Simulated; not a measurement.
**Bands by layer and vacuum level of monolayer HfNCl**

Aim: the bands that angle-resolved photoemission would see on monolayer HfNCl, and the vacuum level.

Main program and level: unnamed code; DFT, PBEsol, plane-wave PAW, default files, scalar-relativistic, in the first sound run; inputs show where later runs differ.

**1. Starting point**

The cell holds 6 atoms: 2 Cl, 2 Hf and 2 N. Cell: a = 3.565 Å, b = 3.565 Å, c = 21.205 Å, α = 90.0°, β = 90.0°, γ = 120.0°. It derives from HfNCl. How the cell was made: sheets cut from a layered crystal; 1 sheet. Regions: L1, 1 atom (1 Cl); L2, 2 atoms (1 N and 1 Hf); L3, 2 atoms (1 Hf and 1 N); rest, 1 atom (1 Cl). Vacuum lies along c.

**2. Relaxing the atoms**

The cut or typed positions aren't at rest, and spectra shift with geometry, so the relaxation comes first. A dispersion term is on.

Input file input.yaml:

```yaml
crystal:
  lattice:
    - [3.564586897, 0.0, 0.0]
    - [-1.782293448, 3.087022806, 0.0]
    - [0.0, 0.0, 21.2052067751]
  atoms:
    - { symbol: Cl, position: [0.333333333, 0.666666667, 0.646313281] }
    - { symbol: Hf, position: [0.666666667, 0.333333333, 0.561207377] }
    - { symbol: "N", position: [0.0, 0.0, 0.540272788] }
    - { symbol: "N", position: [0.666666667, 0.333333333, 0.459727212] }
    - { symbol: Hf, position: [0.0, 0.0, 0.438792623] }
    - { symbol: Cl, position: [0.333333333, 0.666666667, 0.353686719] }
kpoints:
  mp_grid: { grid: [6, 6, 1] }
scf:
  occupations: { method: fermi_dirac, width: 0.02 }
  n_extra_bands: 8
hamiltonian:
  xc: pbesol
  pseudopotentials: { kind: paw }
  dispersion: d3bj
output:
  forces: true
  write_potential: true
  volumetric_format: []
relax:
  f_tol: 0.03
  max_steps: 45
```

The run is started by

```
> dft run input.yaml --threads 4 --pin off --max-ram 8192MiB --backend cpu --events-out ev --progress --plain --runs-dir out
```

Numbers of over 12 decimals in the logs are rounded to 6 here.

What it wrote:

```text
scf.n_extra_bands = 8 over 38 filled bands (N_el = 76.0): the run solves 46 bands
Engine: dft, aarch64-unknown-linux-gnu
Pseudopotentials: kind: paw
Pseudopotential: Cl, paw, valence charge 7, recommended cutoff 420 eV (normal), Cl.paw
Pseudopotential: Hf, paw, valence charge 26, recommended cutoff 420 eV (normal), Hf.paw
Pseudopotential: N, paw, valence charge 5, recommended cutoff 420 eV (normal), N.paw
Functional definition: PBEsol
  exchange = pbesol_x
  correlation = pbesol_c
Crystal: 6 atoms, lattice volume = 233.341 Å³
Basis set: ecut = 420 eV, 4493 PW (Γ), exchange–correlation on 48×48×288 points (8 copies of the dense FFT grid, shifted against one another)
Bands: 46, of which v1, the nominal top of the filled ones, is band 38 counted from 1 (37 counted from 0)
Symmetry: 12 space group operations
Space group: P-3m1 (ITA 164), of the structure as read, at distance tolerance 6.2e-5 Å
k-points: 7 of 36
Non-local potential: Cl, projectors of the file, l = 0: 2, l = 1: 2, l = 2: 2
Non-local potential: Hf, projectors of the file, l = 0: 3, l = 1: 2, l = 2: 2, l = 3: 3
Non-local potential: N, projectors of the file, l = 0: 2, l = 1: 2, l = 2: 1
PAW form: soft (Blöchl's): semilocal exchange-correlation on the pseudo side does not see the compensation charge
PAW frozen core: Cl, regenerated for the run's functional, and the local potential with it (the file was generated under x = pbe(κ = 0.804, μ = 0.219515), c = pbe(β = 0.066725))
PAW frozen core: Hf, regenerated for the run's functional, and the local potential with it (the file was generated under x = pbe(κ = 0.804, μ = 0.219515), c = pbe(β = 0.066725))
PAW frozen core: N, regenerated for the run's functional, and the local potential with it (the file was generated under x = pbe(κ = 0.804, μ = 0.219515), c = pbe(β = 0.066725))
PAW one-centre angular grid: Cl, 110 points (default); XC on 64 Gauss nodes
PAW one-centre angular grid: Hf, 590 points (default); XC on 64 Gauss nodes
PAW one-centre angular grid: N, 110 points (default); XC on 64 Gauss nodes
Initial density: superposition of atomic densities (neutral atoms: chi_scale 0, normalization atom), corrected by the library's trained network
Initial wavefunctions: pseudopotential atomic-orbital guess
Functional: x = pbesol(κ = 0.804, μ = 0.123457), c = pbesol(β = 0.046)
SCF iter   1: F=—  HF=-34087.331593 eV  |F-HF|=—  |Δ(HF+E_count)|=         —  Δρ=6.31e-3  dr2=2.24e-1  ethr=1.77e-3  ⟨swp⟩=8.1  Hψ=1439  notcnv=0
preconditioner: auto → Resta (q_TF=auto, 2.263 Å⁻¹)  ε∞=2.5  [insulator: Δε(μ)=2.142 eV  Ē_g=16.737 eV  σ=0.020 eV  W_gap=1.00  n_scr=56 (ndim 8)  ℏωp=20.6 eV  f_vac=0.585  D(μ)=0.00/eV (n_scr^D=0)  ε∞_Penn≈2.5  vacuum switching on, ρ_ref=2.0e-2 e/Å³]
SCF iter   2: F=—  HF=-34087.286190 eV  |F-HF|=—  |Δ(HF+E_count)|=   4.54e-2  Δρ=1.79e-3  dr2=7.92e-3  ethr=2.94e-4  ⟨swp⟩=3.0  Hψ=579  notcnv=0  defer=17
SCF iter   3: F=—  HF=-34087.285781 eV  |F-HF|=—  |Δ(HF+E_count)|=   4.09e-4  Δρ=8.98e-4  dr2=2.12e-3  ethr=1.04e-5  ⟨swp⟩=2.0  Hψ=571  notcnv=0  defer=17
SCF iter   4: F=—  HF=-34087.285939 eV  |F-HF|=—  |Δ(HF+E_count)|=   1.58e-4  Δρ=4.73e-4  dr2=9.78e-4  ethr=2.79e-6  ⟨swp⟩=2.0  Hψ=538  notcnv=0  defer=17
SCF iter   5: F=—  HF=-34087.285856 eV  |F-HF|=—  |Δ(HF+E_count)|=   8.24e-5  Δρ=1.24e-4  dr2=4.37e-5  ethr=1.29e-6  ⟨swp⟩=3.0  Hψ=564  notcnv=0  defer=17
SCF iter   6: F=-34087.285872 eV  HF=-34087.285872 eV  |F-HF|=2.99e-7  |Δ(HF+E_count)|=   1.54e-5  Δρ=5.13e-5  dr2=6.86e-6  ethr=2.96e-8  ⟨swp⟩=13.4  Hψ=3596  notcnv=0
SCF 1 converged in 6 iterations: F = -34087.285872 eV  dr2 = 6.86e-6
  greatest PAW one-centre occupation: 0.998 electrons in one spin orbital (limit 2), on the Hf atom at site 4 (counted from 0), in its partial waves of l = 3
relax step   1: F+E_penalty+E_count = -34087.28587156 eV  Δ(F+E_penalty+E_count) = +0.000e0 eV  max|allowed force component| = 1.987e-1 eV/Å  Δτ_max = 0.0000 Å  (6 SCF iters, dr2 threshold 2.25e-5 eV, accepted)
Initial density: handed on by an earlier stage of this run
Initial wavefunctions: those handed on with the density
iter 1 solved again at ethr=3.75e-5 eV; its pass at ethr=3.10e-3 eV (dr2=2.85e-2 eV) is discarded
SCF iter   1: F=—  HF=-34087.288977 eV  |F-HF|=—  |Δ(HF+E_count)|=         —  Δρ=2.20e-3  dr2=2.96e-2  ethr=3.75e-5  ⟨swp⟩=2.6  Hψ=1029  notcnv=0  defer=18
preconditioner: auto → Resta (q_TF=auto, 2.263 Å⁻¹)  ε∞=2.5  [insulator: Δε(μ)=2.327 eV  Ē_g=16.811 eV  σ=0.020 eV  W_gap=1.00  n_scr=56 (ndim 8)  ℏωp=20.6 eV  f_vac=0.592  D(μ)=0.00/eV (n_scr^D=0)  ε∞_Penn≈2.5  vacuum switching on, ρ_ref=2.0e-2 e/Å³]
SCF iter   2: F=—  HF=-34087.283006 eV  |F-HF|=—  |Δ(HF+E_count)|=   5.97e-3  Δρ=9.46e-4  dr2=1.85e-3  ethr=3.75e-5  ⟨swp⟩=3.0  Hψ=450  notcnv=0  defer=18
SCF iter   3: F=—  HF=-34087.282716 eV  |F-HF|=—  |Δ(HF+E_count)|=   2.90e-4  Δρ=4.91e-4  dr2=4.41e-4  ethr=2.43e-6  ⟨swp⟩=2.1  Hψ=560  notcnv=0  defer=18
SCF iter   4: F=—  HF=-34087.282656 eV  |F-HF|=—  |Δ(HF+E_count)|=   5.96e-5  Δρ=1.83e-4  dr2=6.88e-5  ethr=5.80e-7  ⟨swp⟩=2.0  Hψ=512  notcnv=0  defer=18
SCF iter   5: F=—  HF=-34087.282648 eV  |F-HF|=—  |Δ(HF+E_count)|=   8.39e-6  Δρ=4.53e-5  dr2=3.86e-6  ethr=9.05e-8  ⟨swp⟩=2.0  Hψ=514  notcnv=0  defer=18
SCF iter   6: F=-34087.282648 eV  HF=-34087.282649 eV  |F-HF|=7.81e-7  |Δ(HF+E_count)|=   1.22e-6  Δρ=1.78e-5  dr2=6.82e-7  ethr=3.25e-9  ⟨swp⟩=12.1  Hψ=3321  notcnv=0
SCF 2 converged in 6 iterations: F = -34087.282648 eV  dr2 = 6.82e-7
relax step   2: F+E_penalty+E_count = -34087.28264808 eV  Δ(F+E_penalty+E_count) = +3.223e-3 eV  max|allowed force component| = 2.696e-1 eV/Å  Δτ_max = 0.0709 Å  (6 SCF iters, dr2 threshold 2.47e-6 eV, rejected (line search))
SCF iter   1: F=—  HF=-34087.294715 eV  |F-HF|=—  |Δ(HF+E_count)|=         —  Δρ=1.12e-3  dr2=8.36e-3  ethr=1.06e-4  ⟨swp⟩=3.9  Hψ=643  notcnv=0  defer=17
preconditioner: auto → Resta (q_TF=auto, 2.263 Å⁻¹)  ε∞=2.5  [insulator: Δε(μ)=2.348 eV  Ē_g=16.758 eV  σ=0.020 eV  W_gap=1.00  n_scr=56 (ndim 8)  ℏωp=20.6 eV  f_vac=0.588  D(μ)=0.00/eV (n_scr^D=0)  ε∞_Penn≈2.5  vacuum switching on, ρ_ref=2.0e-2 e/Å³]
SCF iter   2: F=—  HF=-34087.292874 eV  |F-HF|=—  |Δ(HF+E_count)|=   1.84e-3  Δρ=4.97e-4  dr2=5.14e-4  ethr=1.10e-5  ⟨swp⟩=2.3  Hψ=494  notcnv=0  defer=17
SCF iter   3: F=—  HF=-34087.292741 eV  |F-HF|=—  |Δ(HF+E_count)|=   1.34e-4  Δρ=2.45e-4  dr2=1.31e-4  ethr=6.77e-7  ⟨swp⟩=2.0  Hψ=515  notcnv=0  defer=17
SCF iter   4: F=—  HF=-34087.292713 eV  |F-HF|=—  |Δ(HF+E_count)|=   2.77e-5  Δρ=8.49e-5  dr2=1.55e-5  ethr=1.72e-7  ⟨swp⟩=2.0  Hψ=515  notcnv=0  defer=17
SCF iter   5: F=—  HF=-34087.292858 eV  |F-HF|=—  |Δ(HF+E_count)|=   1.45e-4  Δρ=2.45e-5  dr2=1.34e-6  ethr=2.04e-8  ⟨swp⟩=2.1  Hψ=506  notcnv=0  defer=17
SCF iter   6: F=—  HF=-34087.292859 eV  |F-HF|=—  |Δ(HF+E_count)|=   2.36e-7  Δρ=9.22e-6  dr2=1.76e-7  ethr=1.77e-9  ⟨swp⟩=2.0  Hψ=512  notcnv=0  defer=17
SCF iter   7: F=-34087.292858 eV  HF=-34087.292858 eV  |F-HF|=7.26e-9  |Δ(HF+E_count)|=   3.14e-8  Δρ=3.61e-6  dr2=1.98e-8  ethr=1.32e-10  ⟨swp⟩=10.9  Hψ=2723  notcnv=0
SCF 3 converged in 7 iterations: F = -34087.292858 eV  dr2 = 1.98e-8
relax step   3: F+E_penalty+E_count = -34087.29285849 eV  Δ(F+E_penalty+E_count) = -6.987e-3 eV  max|allowed force component| = 3.089e-2 eV/Å  Δτ_max = 0.0338 Å  (7 SCF iters, accepted)
SCF iter   1: F=—  HF=-34087.292855 eV  |F-HF|=—  |Δ(HF+E_count)|=         —  Δρ=2.01e-4  dr2=1.20e-4  ethr=5.92e-7  ⟨swp⟩=2.0  Hψ=673  notcnv=0  defer=17
preconditioner: auto → Resta (q_TF=auto, 2.263 Å⁻¹)  ε∞=2.5  [insulator: Δε(μ)=2.339 eV  Ē_g=16.768 eV  σ=0.020 eV  W_gap=1.00  n_scr=56 (ndim 8)  ℏωp=20.6 eV  f_vac=0.588  D(μ)=0.00/eV (n_scr^D=0)  ε∞_Penn≈2.5  vacuum switching on, ρ_ref=2.0e-2 e/Å³]
SCF iter   2: F=—  HF=-34087.292832 eV  |F-HF|=—  |Δ(HF+E_count)|=   2.32e-5  Δρ=8.21e-5  dr2=1.69e-5  ethr=1.58e-7  ⟨swp⟩=2.0  Hψ=510  notcnv=0  defer=17
SCF iter   3: F=—  HF=-34087.292955 eV  |F-HF|=—  |Δ(HF+E_count)|=   1.23e-4  Δρ=4.52e-5  dr2=4.49e-6  ethr=2.22e-8  ⟨swp⟩=2.0  Hψ=501  notcnv=0  defer=17
SCF iter   4: F=—  HF=-34087.292954 eV  |F-HF|=—  |Δ(HF+E_count)|=   9.19e-7  Δρ=1.13e-5  dr2=1.99e-7  ethr=5.91e-9  ⟨swp⟩=2.0  Hψ=501  notcnv=0  defer=17
SCF iter   5: F=-34087.292954 eV  HF=-34087.292954 eV  |F-HF|=4.00e-8  |Δ(HF+E_count)|=  2.55e-10  Δρ=4.41e-6  dr2=3.69e-8  ethr=1.32e-10  ⟨swp⟩=10.7  Hψ=2688  notcnv=0
SCF 4 converged in 5 iterations: F = -34087.292954 eV  dr2 = 3.69e-8
relax step   4: F+E_penalty+E_count = -34087.29295406 eV  Δ(F+E_penalty+E_count) = -9.557e-5 eV  max|allowed force component| = 3.759e-3 eV/Å  Δτ_max = 0.0021 Å  (5 SCF iters, accepted)
NSCF: frozen V_eff on 7 k-points
the band table was solved once a step of the walk had ended and its energy, with any forces and stress, was formed, with the checks that follow a solve (1803 applications of the Hamiltonian). They found nothing against the state; the energy, forces and stress were not computed again (output.eigenvalues in the input reference)
SCF converged after 5 iterations
Free energy (F): -34087.292954 eV
Harris-Foulkes:  -34087.292954 eV  (|F-HF|=4.00e-8)
Internal energy: -34087.292954 eV  (E = F + TS)
E sigma→0 (E₀):  -34087.292954 eV
Fermi energy:    1.997126 eV
--- Per-component energies (eV) ---
  E_band       = -1006.958028
  E_kinetic    = 1430.460320
  E_local      = -96853.514719  (includes V_loc(G=0)·N_el)
  E_nonlocal   = -2325.437169
  E_hartree    = 47430.713007
  E_xc         = -927.405174
  E_vxc        = -928.145079  (∫ρ·V_xc dr)
  E_paw        = -15142.651232  (= ΣΔE_a)
  E_vpaw       = 2808.225141  (= ΣTr[D̂ρ^β])
  E_aug_tail   = 0.000376  (compensation charges beyond the density's cutoff)
  E_ewald      = 32299.009875
  E_disp       = -1.183484  (pairwise vdW)
  E_core_change = 2.715245  (= ΣΔE_core)
  E_smearing   = -0.000000  (= −TS)
  E_closure    = 0.000000  (closes the sum)
  Σ components = -34087.292954   (vs F -34087.292954, Δ=0.00e0)
--- Forces (eV/Å), atoms counted from 1 ---
  atom   1  Cl    -0.00000000     0.00000000     0.00082539
  atom   2  Hf    -0.00000000     0.00000000    -0.00375936
  atom   3  N      0.00000000    -0.00000000     0.00309949
  atom   4  N     -0.00000000     0.00000000    -0.00309949
  atom   5  Hf     0.00000000    -0.00000000     0.00375936
  atom   6  Cl     0.00000000    -0.00000000    -0.00082539
  max |Σ_I F_I| component: 1.53e-16 eV/Å
--- Band table (eV; the first three rows and the last of 7) ---
  k-point 0: bands = [... 34 lower, -0.4699, -0.4067, -0.4067, 0.8356, 4.2962, 4.2962, 4.7161, 5.4962, ... 4 higher]
  k-point 1: bands = [... 34 lower, -0.8300, -0.8043, -0.4407, 0.7095, 4.4914, 4.5069, 5.0491, 5.7331, ... 4 higher]
  k-point 2: bands = [... 34 lower, -1.0885, -0.6069, -0.2655, 0.3463, 4.8594, 4.8990, 5.5160, 6.1384, ... 4 higher]
  k-point 6: bands = [... 34 lower, -1.3594, -0.4536, -0.4536, 0.7434, 3.1719, 4.4391, 6.2819, 6.2819, ... 4 higher]
--- Relaxed structure (4 steps of the walk, 3 accepted, 0 SCFs on fresh bases) ---
  F+E_penalty+E_count = -34087.29295406 eV   max|allowed force component| = 3.759e-3 eV/Å
  atoms:
    - { symbol: Cl, position: [0.333333, 0.666667, 0.644658] }
    - { symbol: Hf, position: [0.666667, 0.333333, 0.560758] }
    - { symbol: N, position: [0, 0, 0.540141] }
    - { symbol: N, position: [0.666667, 0.333333, 0.459859] }
    - { symbol: Hf, position: [0, 0, 0.439242] }
    - { symbol: Cl, position: [0.333333, 0.666667, 0.355342] }
```

Run time: 8.4 s. Hardware: 4 threads of Arm Neoverse N1, shared host; peak memory 0.61 GiB; 31 s of CPU time.

Step by step:

```tsv
step	energy less that of the first step (eV)	largest force component (eV/Å)
1	0.0000	0.1987
2	0.0032	0.2696
3	-0.0070	0.0309
4	-0.0071	0.0038
```

Relaxation step 2 was tried and not accepted.

The run keeps the 12 symmetry operations that it works with, so distortions that break them were not tested.

The atoms that moved most (Å):

```tsv
atom	dx	dy	dz	length
Cl6	0.000	0.000	0.035	0.035
Cl1	0.000	0.000	-0.035	0.035
Hf2	0.000	0.000	-0.010	0.010
Hf5	0.000	0.000	0.010	0.010
```

The relaxed structure:

```cif
data_structure
_symmetry_space_group_name_H-M 'P 1'
_symmetry_Int_Tables_number 1
_cell_length_a 3.5646
_cell_length_b 3.5646
_cell_length_c 21.2052
_cell_angle_alpha 90.000
_cell_angle_beta 90.000
_cell_angle_gamma 120.000
_cell_volume 233.34
loop_
_atom_site_label
_atom_site_type_symbol
_atom_site_fract_x
_atom_site_fract_y
_atom_site_fract_z
_atom_site_occupancy
Cl1 Cl 0.33333 0.66667 0.64466 1
Hf2 Hf 0.66667 0.33333 0.56076 1
N3 N 0.00000 0.00000 0.54014 1
N4 N 0.66667 0.33333 0.45986 1
Hf5 Hf 0.00000 0.00000 0.43924 1
Cl6 Cl 0.33333 0.66667 0.35534 1
```

A gap read on the k-mesh alone can miss the band edges.

Numbers from this step:

- free energy: -34087.2930 eV
- Fermi energy: 1.997 eV
- symmetry operations: 12
- gap on the k-mesh: 2.336 eV
- ionisation potential, upper face: 6.678 eV
- upper vacuum level less the lowest empty level (Kohn–Sham affinity): 4.341 eV
- ionisation potential, lower face: 6.678 eV

The relaxation ends 1.2 meV an atom lower, with a largest force component of 0.0038 eV/Å.

**3. Layer-resolved bands, DOS and potential**

The main run: bands along the zone's path, the projected DOS and the planar potential.

Input file input.yaml:

```yaml
crystal:
  lattice:
    - [3.5645868965, -3.0e-10, 0.0]
    - [-1.782293448, 3.0870228065, 0.0]
    - [0.0, 0.0, 21.2052067751]
  atoms:
    - { symbol: Cl, position: [0.3333333333, 0.6666666667, 0.6446579535] }
    - { symbol: Hf, position: [0.6666666667, 0.3333333333, 0.5607575879] }
    - { symbol: "N", position: [0.0, 0.0, 0.5401408218] }
    - { symbol: "N", position: [0.6666666667, 0.3333333333, 0.4598591782] }
    - { symbol: Hf, position: [0.0, 0.0, 0.4392424121] }
    - { symbol: Cl, position: [0.3333333333, 0.6666666667, 0.3553420465] }
kpoints:
  mp_grid: { grid: [12, 12, 1] }
scf:
  occupations: { method: fermi_dirac, width: 0.02 }
  n_extra_bands: 8
hamiltonian:
  xc: pbesol
  pseudopotentials: { kind: paw }
output:
  forces: true
  write_potential: true
  volumetric_format: []
  efg: { contact_densities: true }
  dos:
    projected: true
    de: 0.05
    e_range: [-30, 12]
    method: { smearing: { sigma: 0.12, scheme: gaussian } }
  eigenstates:
    kpoints:
      - [0.33333333, 0.33333333, 0.0]
      - [0.31666667, 0.31666667, 0.0]
      - [0.3, 0.3, 0.0]
      - [0.28333333, 0.28333333, 0.0]
      - [0.26666667, 0.26666667, 0.0]
      - [0.25, 0.25, 0.0]
      # [... 40 more points ...]
      - [0.36666667, 0.26666667, 0.0]
      - [0.35, 0.3, 0.0]
    e_range: [-8.0, 6.0]
    unfold:
      supercell_matrix: [[1, 0, 0], [0, 1, 0], [0, 0, 1]]
      layers: { axis: 3, edges: [0.166709, 0.428344, 0.571656, 0.573002, 0.83329] }
```

What it wrote:

```text
[...]
Hf: output.efg is read without spin–orbit coupling, which moves field gradients at and beside such atoms by some per cent and up to a factor of two; PAW files take it under magnetization.noncollinear and magnetization.spin_orbit
[...]
Crystal: 6 atoms, lattice volume = 233.341 Å³
Basis set: ecut = 420 eV, 4493 PW (Γ), exchange–correlation on 48×48×288 points (8 copies of the dense FFT grid, shifted against one another)
Bands: 46, of which v1, the nominal top of the filled ones, is band 38 counted from 1 (37 counted from 0)
Symmetry: 12 space group operations
[...]
k-points: 19 of 144
[...]
SCF iter   1: F=—  HF=-34086.153776 eV  |F-HF|=—  |Δ(HF+E_count)|=         —  Δρ=6.27e-3  dr2=2.14e-1  ethr=1.77e-3  ⟨swp⟩=7.8  Hψ=3881  notcnv=0
[...]
SCF iter   8: F=-34086.109633 eV  HF=-34086.109633 eV  |F-HF|=2.25e-8  |Δ(HF+E_count)|=   7.62e-7  Δρ=3.00e-6  dr2=1.86e-8  ethr=1.32e-10  ⟨swp⟩=19.9  Hψ=8415  notcnv=0
SCF 1 converged in 8 iterations: F = -34086.109633 eV  dr2 = 1.86e-8
[...]
NSCF: frozen V_eff on 48 k-points
SCF converged after 8 iterations
Free energy (F): -34086.109633 eV
[...]
Internal energy: -34086.109633 eV  (E = F + TS)
E sigma→0 (E₀):  -34086.109633 eV
Fermi energy:    2.015601 eV
[...]
--- Forces (eV/Å), atoms counted from 1 ---
  atom   1  Cl     0.00000000     0.00000000     0.06576641
  atom   2  Hf    -0.00000000     0.00000000     0.04169623
  atom   3  N     -0.00000000    -0.00000000     0.01403097
  atom   4  N      0.00000000     0.00000000    -0.01403097
  atom   5  Hf    -0.00000000    -0.00000000    -0.04169623
  atom   6  Cl    -0.00000000    -0.00000000    -0.06576641
  max |Σ_I F_I| component: 8.79e-17 eV/Å
--- PAW observables at the nuclei: V_zz in 10²¹ V/m², potentials from the cell's mean, atoms counted from 1 ---
  atom   1  Cl V_zz =    +0.984613   η = 0.0000   by run symmetry: allowed
            electrostatic potential = -1770.248012 V   contact ρ = 24018.154259 e/Å³
  atom   2  Hf V_zz =   +13.395083   η = 0.0000   by run symmetry: allowed
            electrostatic potential = -14165.632703 V   contact ρ = 7519050.516861 e/Å³
  atom   3  N  V_zz =    -0.577143   η = 0.0000   by run symmetry: allowed
            electrostatic potential = -508.345339 V   contact ρ = 1404.476681 e/Å³
  atom   4  N  V_zz =    -0.577143   η = 0.0000   by run symmetry: allowed
            electrostatic potential = -508.345339 V   contact ρ = 1404.476681 e/Å³
  atom   5  Hf V_zz =   +13.395083   η = 0.0000   by run symmetry: allowed
            electrostatic potential = -14165.632703 V   contact ρ = 7519050.516861 e/Å³
  atom   6  Cl V_zz =    +0.984613   η = 0.0000   by run symmetry: allowed
            electrostatic potential = -1770.248012 V   contact ρ = 24018.154259 e/Å³
--- Band table (eV; the first three rows and the last of 19) ---
  k-point 0: bands = [... 34 lower, -0.4700, -0.4068, -0.4068, 0.8356, 4.2961, 4.2961, 4.7160, 5.4961, ... 4 higher]
  k-point 1: bands = [... 34 lower, -0.5961, -0.5855, -0.3967, 0.8334, 4.3568, 4.3696, 4.7692, 5.5622, ... 4 higher]
  k-point 2: bands = [... 34 lower, -0.8301, -0.8044, -0.4408, 0.7095, 4.4913, 4.5068, 5.0490, 5.7330, ... 4 higher]
  k-point 18: bands = [... 34 lower, -1.3594, -0.4536, -0.4536, 0.7434, 3.1718, 4.4390, 6.2818, 6.2818, ... 4 higher]
```

It took 19 s on 4 threads; peak memory 0.79 GiB.

In the SCF lines HF is the Harris–Foulkes energy and dr2 the Hartree energy of the density residual, in eV; the loop may stop once dr2 is under the threshold and the program's other checks hold. Hψ counts applications of the Hamiltonian.

This step gave:

- free energy: -34086.1096 eV
- Fermi energy: 2.016 eV
- zero of energy: valence-band maximum
- share of occupied states in no projected shell: 0.0029 of the occupied states in the window

A(k,E), total over k along the path and E. Zero: valence-band maximum.

Values in eV⁻¹, 12 rows by 16 columns, each cell a mean:
```
2.80 2.60 2.03 1.78 2.11 1.97 1.56 1.71 2.21 1.98 2.26 2.46 2.48 2.57 2.76 2.80
0.51 1.02 2.08 2.13 1.76 2.16 2.71 2.51 1.77 1.70 1.71 1.90 2.10 1.91 0.93 0.50
0.88 0.86 1.03 1.27 1.77 2.30 2.43 2.39 2.08 1.67 1.41 1.22 1.10 0.80 0.84 0.88
0.85 0.81 0.25 0.13 0.16 0.22 0.27 0.25 0.18 0.13 0.11 0.12 0.15 0.44 0.84 0.85
0.17 0.11 0.09 0.08 0.09 0.11 0.12 0.11 0.10 0.09 0.08 0.08 0.09 0.09 0.12 0.17
0.55 0.32 0.19 0.22 0.44 0.69 0.74 0.73 0.56 0.28 0.19 0.19 0.22 0.23 0.36 0.55
1.13 1.52 1.58 1.17 0.94 0.97 1.40 1.15 0.96 1.18 1.54 1.84 1.90 1.78 1.53 1.14
2.38 2.45 2.68 3.10 3.34 3.52 2.95 3.29 3.45 3.09 2.83 2.25 1.79 1.93 2.04 2.32
2.43 2.24 2.08 2.27 2.51 1.93 1.65 1.79 2.25 2.58 2.44 2.86 3.32 3.21 3.00 2.52
3.04 3.09 3.14 3.01 2.73 3.20 3.75 3.48 2.86 2.70 2.76 2.59 2.45 2.55 2.79 3.02
1.27 1.16 1.11 1.01 0.85 0.49 0.32 0.38 0.72 0.96 1.00 0.89 0.73 0.87 1.02 1.23
0.10 0.10 0.10 0.09 0.09 0.08 0.08 0.08 0.08 0.09 0.12 0.26 0.46 0.31 0.14 0.10
```
Columns: k along the path (Å⁻¹) from 0 to 2.78; rows upwards: E (eV) from -6.52 to 6.26.

[end of part 1 of 3]

[Logs are printed without paths, hosts, clocks, repeated set-up lines and the standing remarks that a program may print on its own settings, such as how far it seeks lower states.]

[Hosts, paths, dates, database ids (printed as entryN), source tags and the programs' standing remarks are cut or masked in the printed files.]

[Maps of the electrostatic potential energy from the program leave out the sawtooth potential of an applied field or a dipole correction, so their vacuum need not be flat; work functions include it.]
